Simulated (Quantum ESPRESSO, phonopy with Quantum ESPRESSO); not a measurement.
## RbCl (Pm-3m): a worked LO-TO splitting

How high does the longitudinal optical mode of RbCl (Pm-3m) lie, given the transverse one, the Born charge and ε∞?

Method: DFT LDA, scalar-relativistic, plane waves, GBRV ultrasoft pseudopotentials, in Quantum ESPRESSO 7.5.

## (1) The relaxed structure

The structure is cubic, space group Pm-3m (No. 221). The conventional cell has a = 3.783 Å, b = 3.783 Å, c = 3.783 Å, α = 90.00°, β = 90.00°, γ = 90.00°. Nearest to Rb lie 8 Cl at 3.28 Å. Cl has 8 Rb at 3.28 Å nearest. Farther neighbours and most contacts between anions are not listed.

Coordinates:

```
CELL_PARAMETERS angstrom
3.78294 0.00000 0.00000
0.00000 3.78294 0.00000
0.00000 0.00000 3.78294
ATOMIC_POSITIONS crystal
Rb 0.00000 0.00000 0.00000
Cl 0.50000 0.50000 0.50000
```

This is the cell after its relaxation at this level of theory, not the database cell from which that began.

## (2) What the response run gave

A linear-response run on the relaxed cell, with the response to an electric field; only its zone-centre results are used. Cutoff 40 Ry, k mesh 6×6×6.

The log of the run:

```text
[banners, grids, parts of the stress and lines that vanish by symmetry left out]
Program PHONON v.7.5
     Reading xml data from directory:

[...]
Exchange-correlation= PZ
                           (   1   1   0   0   0   0   0)
[...]
(   4 q-points):
[...]
kinetic-energy cut-off    =      40.0000  Ry
     charge density cut-off    =     240.0000  Ry
     convergence threshold     =      1.0E-18
[...]
Exchange-correlation= PZ
                           (   1   1   0   0   0   0   0)
[...]
q = (   0.0000000   0.0000000   0.0000000 )
     49 Sym.Ops. (with q -> -q+G )
     G cutoff =  310.6766  (  22983 G-vectors)     FFT grid: ( 36, 36, 36)
     G cutoff =  207.1178  (  12533 G-vectors)  smooth grid: ( 30, 30, 30)
     number of k points=    20
[...]
Mode symmetry, O_h (m-3m)  point group:
[...]
Dielectric constant
[...]
End of electric fields calculation
          Dielectric constant in cartesian axis
          (       2.913309582       0.000000000       0.000000000 )
          (       0.000000000       2.913309582       0.000000000 )
          (       0.000000000       0.000000000       2.913309582 )
          Effective charges (d Force / dE) in cartesian axis without acoustic sum rule applied (asr)
           atom    1  Rb    Mean Z*:        1.23314
      Ex  (        1.23314        0.00000        0.00000 )
      Ey  (        0.00000        1.23314        0.00000 )
      Ez  (        0.00000        0.00000        1.23314 )
           atom    2  Cl    Mean Z*:       -1.23685
      Ex  (       -1.23685        0.00000        0.00000 )
      Ey  (        0.00000       -1.23685        0.00000 )
      Ez  (        0.00000        0.00000       -1.23685 )
          Effective charges Sum: Mean:       -0.00370
[...]
Effective charges (d Force / dE) in cartesian axis with asr applied:
           atom    1  Rb    Mean Z*:        1.23500
[...]
atom    2  Cl    Mean Z*:       -1.23500
[...]
Representation #   1 modes #   1   2   3
[...]
End of self-consistent calculation
     Convergence has been achieved
     Representation #   2 modes #   4   5   6
[...]
End of self-consistent calculation
     Convergence has been achieved
[...]
Dielectric constant in cartesian axis
          (       2.913309582       0.000000000       0.000000000 )
          (       0.000000000       2.913309582       0.000000000 )
          (       0.000000000       0.000000000       2.913309582 )
          Effective charges (d Force / dE) in cartesian axis without acoustic sum rule applied (asr)
[...]
End of self-consistent calculation
     Convergence has been achieved
     Representation #   3 mode #   4
[...]
Convergence has been achieved
     Representation #   4 modes #   5   6
[...]
Convergence has been achieved
[...]
q = (    0.000000000   0.000000000  -0.500000000 )
[...]
freq (    1) =       1.813696 [THz] =      60.498380 [cm-1]
     freq (    2) =       1.813696 [THz] =      60.498380 [cm-1]
     freq (    3) =       3.144797 [THz] =     104.899133 [cm-1]
     freq (    4) =       3.144797 [THz] =     104.899133 [cm-1]
     freq (    5) =       3.395101 [THz] =     113.248379 [cm-1]
     freq (    6) =       5.029562 [THz] =     167.768144 [cm-1]
[...]
Mode symmetry, D_4h(4/mmm) point group:
     freq (   1-   2) =         60.5  [cm-1]   --> E_u  X_5' M_5'
     freq (   3-   4) =        104.9  [cm-1]   --> E_g  X_5  M_5
     freq (   5-   5) =        113.2  [cm-1]   --> A_2u X_4' M_4'
     freq (   6-   6) =        167.8  [cm-1]   --> A_1g X_1  M_1
[...]
Mode symmetry, D_4h(4/mmm) point group:
[...]
Representation #   1 mode #   1
[...]
Convergence has been achieved
     Representation #   2 mode #   2
[...]
Convergence has been achieved
     Representation #   3 modes #   3   4
[...]
Convergence has been achieved
     Representation #   4 modes #   5   6
[...]
Convergence has been achieved
[...]
q = (    0.000000000  -0.500000000  -0.500000000 )
[...]
freq (    1) =       1.662744 [THz] =      55.463158 [cm-1]
     freq (    2) =       2.365790 [THz] =      78.914270 [cm-1]
     freq (    3) =       2.365790 [THz] =      78.914270 [cm-1]
     freq (    4) =       2.870254 [THz] =      95.741375 [cm-1]
     freq (    5) =       4.467377 [THz] =     149.015660 [cm-1]
     freq (    6) =       4.467377 [THz] =     149.015660 [cm-1]
[...]
Mode symmetry, D_4h(4/mmm) point group:
     freq (   1-   1) =         55.5  [cm-1]   --> A_2u X_4' M_4'
     freq (   2-   3) =         78.9  [cm-1]   --> E_u  X_5' M_5'
     freq (   4-   4) =         95.7  [cm-1]   --> B_1u X_2' M_2'
     freq (   5-   6) =        149.0  [cm-1]   --> E_u  X_5' M_5'
[...]
Mode symmetry, O_h (m-3m)  point group:
[...]
Representation #   1 modes #   1   2   3
[...]
End of self-consistent calculation
     Convergence has been achieved
     Representation #   2 modes #   4   5   6
[...]
End of self-consistent calculation
     Convergence has been achieved
[...]
q = (   -0.500000000  -0.500000000  -0.500000000 )
[...]
freq (    1) =       2.589780 [THz] =      86.385773 [cm-1]
     freq (    2) =       2.589780 [THz] =      86.385773 [cm-1]
     freq (    3) =       2.589780 [THz] =      86.385773 [cm-1]
     freq (    4) =       4.332365 [THz] =     144.512138 [cm-1]
     freq (    5) =       4.332365 [THz] =     144.512138 [cm-1]
     freq (    6) =       4.332365 [THz] =     144.512138 [cm-1]
[...]
Mode symmetry, O_h (m-3m)  point group:
     freq (   1-   3) =         86.4  [cm-1]   --> T_1u G_15  G_4-
     freq (   4-   6) =        144.5  [cm-1]   --> T_2g G_25' G_5+

   JOB DONE.
```

```
                       quantity   value
             cell volume Ω (Å³)  54.136
                 mass of Rb (u)  85.468
                 mass of Cl (u)  35.450
     Born charge of Rb, raw (e)   1.233
     Born charge of Cl, raw (e)  -1.237
                             ε∞   2.913
ω(TO) after the sum rule (cm⁻¹)   120.6
```

## (3) The calculation

The charges must sum to zero over the cell; taking off their mean, -0.002 e, leaves Z* = 1.235 e on Rb. In the polar mode Rb moves against Cl, so the reduced mass is μ = 85.47 × 35.45 / 120.92 = 25.057 u.

A longitudinal wave builds up a field that adds to the restoring force: ω(LO)² = ω(TO)² + 4π Z*² / (μ Ω ε∞), in Hartree atomic units. With μ = 45676 electron masses and Ω = 365.33 bohr³ the second term is 3.9423e-07 Ha², or 18990 cm⁻² (1 Ha = 219474.6 cm⁻¹).

So ω(LO) = √(14537 + 18990) = 183.1 cm⁻¹, and by the Lyddane-Sachs-Teller relation ε₀ = ε∞ (ω(LO)/ω(TO))² = 6.72.

## (4) Check against the program

The analysis program adds the same non-analytic term to the full matrix, here for q along (1 0 0).

The log of the run:

```text
[banner, memory and clock lines left out]
Program DYNMAT v.7.5

     Reading Dynamical Matrix from file x.dyn1
     ...Force constants read
     ...epsilon and Z* read

     Polarizability (A^3 units)
     multiply by 0.610586 for Clausius-Mossotti correction
         8.242603    0.000000    0.000000
         0.000000    8.242603    0.000000
         0.000000    0.000000    8.242603

     IR activities are in (D/A)^2/amu units

# mode   [cm-1]    [THz]      IR
    1     -0.00   -0.0000    0.0000
    2     -0.00   -0.0000    0.0000
    3      0.00    0.0000    0.0000
    4    120.57    3.6145    1.4043
    5    120.57    3.6145    1.4043
    6    183.11    5.4894    1.4043
```

ε₀ comes from the program's run without a direction of q.

```
    quantity  by hand  program
ω(LO) (cm⁻¹)    183.1    183.1
          ε₀     6.72     6.72
```

## (5) Summary of results

```yaml
to_mode: 120.6 cm⁻¹
lo_mode: 183.1 cm⁻¹
static_dielectric_constant: 6.719
```

**Reading.** The LO mode of RbCl (Pm-3m) lies at 183 cm⁻¹, 63 cm⁻¹ above the TO mode; the formula meets the program within 0.1 cm⁻¹, as it must for a cubic crystal with one polar mode. ω(LO)² − ω(TO)² goes with Z*²/ε∞: an error of 5 % in ε∞ would move the LO mode by 2.5 cm⁻¹, and semilocal functionals tend to overestimate ε∞. These are harmonic values at zero temperature, at the volume of this functional, for the structure held cubic; stability elsewhere in the zone is no part of this calculation.

Measured cost of this study's runs, whether or not they are used above (LDA, RbCl, 2 atoms, k-mesh 6×6×6, cutoff 40 Ry), on shared hosts:

| program | run | q-mesh | hardware | runs | wall time |
| --- | --- | --- | --- | --- | --- |
| Quantum ESPRESSO's pw.x | SCF | – | 4 MPI ranks of Arm Neoverse V1 | 1 | 3.2 s |
| Quantum ESPRESSO's ph.x | phonons by linear response | 2×2×2 | 4 MPI ranks of Arm Neoverse V1 | 1 | 2.6 min |
| Quantum ESPRESSO's dynmat.x | zone-centre modes, IR and Raman | – | 1 thread of Arm Neoverse V1 | 2 | 0.45 s each |

Each time is that of one step. Some steps read the files of earlier runs, which need not all be listed here.

[Host names and launcher messages were left out of these logs when they were recorded.]

[Logs are printed without paths, hosts, clocks, repeated set-up lines and the standing remarks that a program may print on its own settings, such as how far it seeks lower states.]

[Hosts, paths, dates, database ids (printed as entryN), source tags and the programs' standing remarks are cut or masked in the printed files.]
